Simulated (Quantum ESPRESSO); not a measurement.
# Y L₃-edge XANES of Sr2YTaO6 (I4/m), part 2 of 4

What does one-electron theory with a core hole give for the Y L₃ edge of Sr2YTaO6 (I4/m)?

Quantum ESPRESSO 7.5; X-ray absorption near-edge structure, plane-wave PAW PBEsol, one-electron final states by a Lanczos continued fraction.

So far. Step 2 (The field without a hole): The mesh shows a gap of 3.89 eV, so the hole is first treated in a charged cell, without the excited electron. Step 3 (Spectrum without a core hole, Y atom 2): Main maxima below 30 eV (height): 1.1 eV (2.52), 6.2 eV (1.94) and 19.7 eV (0.60). At an L edge the dipole rule selects empty d (and weakly s) states on the absorber, and the strong line at the onset measures the empty part of its d band.

## 5. The atom with a core hole

Level of this step: all-electron atom with a core hole and its PAW potential, PBEsol, scalar-relativistic (Quantum ESPRESSO).

The frozen core must hold the hole, so the absorber gets a data set of its own.

Input file Y.pbesol-spn-kjpaw-2pch.ld1.in:

```
&input
   title='Y', zed=39., rel=1, iswitch=3, dft='PBESOL',
   config='1s2 2s2 2p5 3s2 3p6 3d10 4s2 4p6 5s2 5p0 4d2'
/
&inputp
   file_pseudopw='Y.pbesol-spn-kjpaw-2pch.UPF', author='',
   lpaw=.true.,
   pseudotype=3,
   lloc=-1,
   rcloc=1.6,
   which_augfun='PSQ',
   rmatch_augfun_nc=.true.,
   nlcc=.true.,
   new_core_ps=.true.,
   rcore=1.2,
   tm=.true.,
   zval=12,
   lgipaw_reconstruction=.true., use_paw_as_gipaw=.true.
/
6
4S  1  0  2.00  0.00  1.08  1.40  0.0
5S  2  0  2.00  0.00  1.08  1.40  0.0
4P  2  1  6.00  0.00  1.17  1.60  0.0
5P  3  1  0.00  0.00  1.17  1.60  0.0
4D  3  2  2.00  0.00  1.08  1.80  0.0
4D  3  2  0.00  0.50  1.08  1.80  0.0
```

Started as:

```
> ld1.x < Y.pbesol-spn-kjpaw-2pch.ld1.in > Y.pbesol-spn-kjpaw-2pch.ld1.out
```

Log:

```text
     [... banner and references ...]
PAW data will be used for GIPAW calculation
     --------------------------- All-electron run ----------------------------

     Y
     scalar relativistic calculation

     atomic number is 39.00
     dft =PBESOL   lsd =0 sic =0 latt =0  beta=0.20 tr2=1.0E-14
     Exchange-correlation= PBESOL
                           (   1   4  10   8   0   0   0)
     mesh =1223 r(mesh) = 100.62879 a.u. xmin = -7.00 dx = 0.01250
     1 Ry =  13.60569312 eV, c = 137.03599908

     n l     nl                  e(Ry)          e(Ha)          e(eV)
     1 0     1S 1( 2.00)     -1249.1201      -624.5601    -16995.1450
     2 0     2S 1( 2.00)      -175.6259       -87.8130     -2389.5126
     2 1     2P 1( 5.00)      -157.7814       -78.8907     -2146.7255
[...]
3 2     3D 1(10.00)       -13.0287        -6.5144      -177.2648
[...]
final scf error:  2.6E-15 reached in  28 iterations

     Etot =   -6612.281111 Ry,   -3306.140555 Ha,  -89964.667636 eV

     Ekin =    6790.963207 Ry,    3395.481603 Ha,   92395.761398 eV
     Encl =  -15885.455266 Ry,   -7942.727633 Ha, -216132.629473 eV
     Eh   =    2689.722419 Ry,    1344.861209 Ha,   36595.537814 eV
     Exc  =    -207.511470 Ry,    -103.755735 Ha,   -2823.337375 eV

     normalization and overlap integrals

     s(1S/1S) =  1.000000  <r> =   0.0381  <r2> =    0.0020  r(max) =   0.0247
     s(1S/2S) = -0.007741
     s(1S/3S) = -0.003104
     s(1S/4S) = -0.001226
[...]
s(2S/2S) =  1.000000  <r> =   0.1662  <r2> =    0.0325  r(max) =   0.1404
[...]
s(2P/2P) =  1.000000  <r> =   0.1444  <r2> =    0.0255  r(max) =   0.1121
     s(2P/3P) = -0.001534
     s(2P/4P) = -0.000529
     s(2P/5P) = -0.000125
[...]
Encl =  -15885.455266 Ry,   -7942.727633 Ha, -216132.629473 eV
     Eh   =    2689.722419 Ry,    1344.861209 Ha,   36595.537814 eV
     Exc  =    -207.511470 Ry,    -103.755735 Ha,   -2823.337375 eV

     normalization and overlap integrals

[...]
s(3S/5S) = -0.000136
[...]
s(3P/5P) = -0.000086
     s(3D/3D) =  1.000000  <r> =   0.4520  <r2> =    0.2469  r(max) =   0.3496
     s(3D/4D) = -0.000184
     s(4S/4S) =  1.000000  <r> =   1.2289  <r2> =    1.7134  r(max) =   1.0903
     s(4S/5S) = -0.000073
     s(4P/4P) =  1.000000  <r> =   1.3797  <r2> =    2.1866  r(max) =   1.1900
     s(4P/5P) = -0.000045
     s(5S/5S) =  1.000000  <r> =   3.7628  <r2> =   16.1567  r(max) =   3.1945
     s(5P/5P) =  1.000000  <r> =   5.1358  <r2> =   30.6991  r(max) =   4.1534
     s(4D/4D) =  1.000000  <r> =   2.2517  <r2> =    6.3383  r(max) =   1.5864

     ------------------------ End of All-electron run ------------------------

     ---------------------- Testing the pseudopotential ----------------------

     Y
     scalar relativistic calculation

     atomic number is 39.00   valence charge is 12.00
     dft = SLA  PW   PSX  PSC   lsd =0 sic =0 latt =0  beta=0.20 tr2=1.0E-14
     mesh =1223 r(mesh) = 100.62879 xmin = -7.00 dx = 0.01250

     n l     nl             e AE (Ry)        e PS (Ry)    De AE-PS (Ry)
[...]
3 1     5P   1( 0.00)       -0.10667       -0.10667       -0.00000
     3 2     4D   1( 2.00)       -0.28491       -0.28489       -0.00001

     eps = 9.9E-15  iter =  8

     Etot =   -6612.281111 Ry,   -3306.140555 Ha,  -89964.667636 eV
     Etotps =  -285.846241 Ry,    -142.923120 Ha,   -3889.136230 eV

     Ekin =     135.272630 Ry,      67.636315 Ha,    1840.477890 eV
     Encl =    -287.155489 Ry,    -143.577745 Ha,   -3906.949463 eV
     Ehrt =      73.548252 Ry,      36.774126 Ha,    1000.674945 eV
     Ecxc =    -207.511633 Ry,    -103.755817 Ha,   -2823.339602 eV
     (Ecc =      -4.859474 Ry,      -2.429737 Ha,     -66.116517 eV)

     ---------------------- End of pseudopotential test ----------------------
```

The job ended after 1.6 s (1 MPI rank of AMD EPYC 7R43, shared host; peak memory 0.13 GiB).

## 6. Cell with FCH, Y atom 2

The holes are 5.8 Å apart. The excited electron is left out and a uniform background balances the charge.

Input file scf.in:

```
&control
   calculation='scf', prefix='x', pseudo_dir='../pp', outdir='tmp', tprnfor=.true.
/
&system
   ibrav=0, nat=10, ntyp=4, nbnd=44
   ecutwfc=47, ecutrho=360
   occupations='fixed'
   tot_charge=1
/
&electrons
   conv_thr=1.0e-07, electron_maxstep=120
   mixing_beta=0.5
/
ATOMIC_SPECIES
Ta 1.0 Ta.pbesol-spn-kjpaw.UPF
Y0 1.0 Y.pbesol-spn-kjpaw-2pch.UPF
Sr 1.0 Sr.pbesol-spn-kjpaw.UPF
O 1.0 O.pbesol-n-kjpaw.UPF
CELL_PARAMETERS angstrom
  -5.78939035 0.00000000 0.00000000
  0.00000000 5.78939035 0.00000000
  2.89469518 -2.89469518 -4.19860571
ATOMIC_POSITIONS crystal
Ta   0.50000000 0.50000000 0.00000000
Y0   0.00000000 0.00000000 0.00000000
Sr   0.25000000 0.75000000 0.50000000
Sr   0.75000000 0.25000000 0.50000000
O    0.20380358 0.67340314 0.00000000
O    0.79619642 0.32659686 0.00000000
O    0.67340314 0.79619642 0.00000000
O    0.32659686 0.20380358 0.00000000
O    0.73677076 0.73677076 0.47354152
O    0.26322924 0.26322924 0.52645848
K_POINTS automatic
4 4 4 0 0 0
```

Started as:

```
> OMP_NUM_THREADS=1 mpirun --oversubscribe --bind-to none -np 4 pw.x -nk 4 -in scf.in > scf.out
```

Log:

```text
     [... banner and references ...]
[banner, memory and clock lines left out]
using ibrav=0 with symmetry is DISCOURAGED, use correct ibrav instead

     G-vector sticks info

     bravais-lattice index     =            0
     lattice parameter (alat)  =      10.9404  a.u.
     unit-cell volume          =     949.6583 (a.u.)^3
     number of atoms/cell      =           10
     number of atomic types    =            4
     number of electrons       =        80.00
     number of Kohn-Sham states=           44
     kinetic-energy cutoff     =      47.0000  Ry
     charge density cutoff     =     360.0000  Ry
     scf convergence threshold =      1.0E-07
     mixing beta               =       0.5000
     number of iterations used =            8  plain     mixing
     Exchange-correlation= SLA  PW   PSX  PSC
                           (   1   4  10   8   0   0   0)

     celldm(1)=  10.940362  celldm(2)=   0.000000  celldm(3)=   0.000000
     celldm(4)=   0.000000  celldm(5)=   0.000000  celldm(6)=   0.000000

     crystal axes: (cart. coord. in units of alat)
               a(1) = (  -1.000000   0.000000   0.000000 )
               a(2) = (   0.000000   1.000000   0.000000 )
               a(3) = (   0.500000  -0.500000  -0.725224 )

     reciprocal axes: (cart. coord. in units 2 pi/alat)
               b(1) = ( -1.000000  0.000000 -0.689442 )
               b(2) = (  0.000000  1.000000 -0.689442 )
               b(3) = (  0.000000  0.000000 -1.378884 )

     PseudoPot. #1 for Ta:     Pseudo is Projector augmented-wave + core cor, Zval = 13.0

     ../pp/Y.pbesol-spn-kjpaw-2pch.UPF
     Pseudo is Projector augmented-wave + core cor, Zval = 12.0
     Shape of augmentation charge: PSQ
[...]
ethr =  1.93E-10,  avg # of iterations =  6.0

     total energy              =   -1766.31117726 Ry
     estimated scf accuracy    <       0.00000022 Ry

     iteration # 15     ecut=    47.00 Ry     beta= 0.50
     Davidson diagonalization with overlap
     ethr =  1.93E-10,  avg # of iterations =  4.3

     End of self-consistent calculation

          k = 0.0000 0.0000-0.0000 (  5125 PWs)   bands (ev):

   -58.0624 -37.5782 -24.6291 -24.5996 -24.5996 -23.1429 -23.1108 -16.6201
   -16.5849 -16.5849  -7.8464  -7.5508  -7.3010  -6.5714  -6.5603  -6.5603
    -5.3898  -5.3898  -5.1509  -5.0462  -5.0462  -4.8650   4.6051   4.7917
     4.9113   5.4645   5.5430   5.5430   6.9338   6.9866   6.9866   7.8353
     8.0359   8.0359   8.2300   8.4300   8.5766   8.5766   8.6749   8.6749
    11.6763  11.6763  11.9154  13.8735

     [... bands of 13 further k-points ...]

     highest occupied, lowest unoccupied level (ev):     8.7789   11.6763

!    total energy              =   -1766.31117726 Ry
     total all-electron energy =    -51426.468446 Ry
     estimated scf accuracy    <       0.00000003 Ry

     The total energy is the sum of the following terms:
     one-electron contribution =    -119.89816311 Ry
     hartree contribution      =     107.39214066 Ry
     xc contribution           =    -138.33969203 Ry
     ewald contribution        =    -413.99816637 Ry
     one-center paw contrib.   =   -1201.46729641 Ry

     convergence has been achieved in  15 iterations

     Forces acting on atoms (cartesian axes, Ry/au):

     atom    1 type  1   force =     0.00000000    0.00000000    0.00000000
     atom    2 type  2   force =     0.00000000    0.00000000   -0.00000000
     atom    3 type  3   force =     0.00000000    0.00000000    0.00000000
[...]
atom    9 type  4   force =     0.00000000    0.00000000   -0.06548614
     atom   10 type  4   force =     0.00000000    0.00000000    0.06548614

     Total force =     0.159354     Total SCF correction =     0.000207

     XML data file, charge density, pseudopotentials, collected wavefunctions
```

Elapsed: 95 s, on 4 MPI ranks; peak memory 0.24 GiB.

Energy with the hole: -699692.748 eV, cores included.

(Continued in part 3 of 4.)

[Banner, clock and machine lines of the logs are left out without a mark of their own.]

[Logs are printed without paths, hosts, clocks, repeated set-up lines and the standing remarks that a program may print on its own settings, such as how far it seeks lower states.]

[Hosts, paths, dates, database ids (printed as entryN), source tags and the programs' standing remarks are cut or masked in the printed files.]

[Lists of maxima count a maximum above −3 eV only where it reaches 4 % of the highest in the window and stands out from its surroundings by 2 % of it (1.5 % where it reaches 55 %); shoulders and weaker maxima are passed over, and of the rest the first, up to two pre-edge ones and the few strongest are named.]
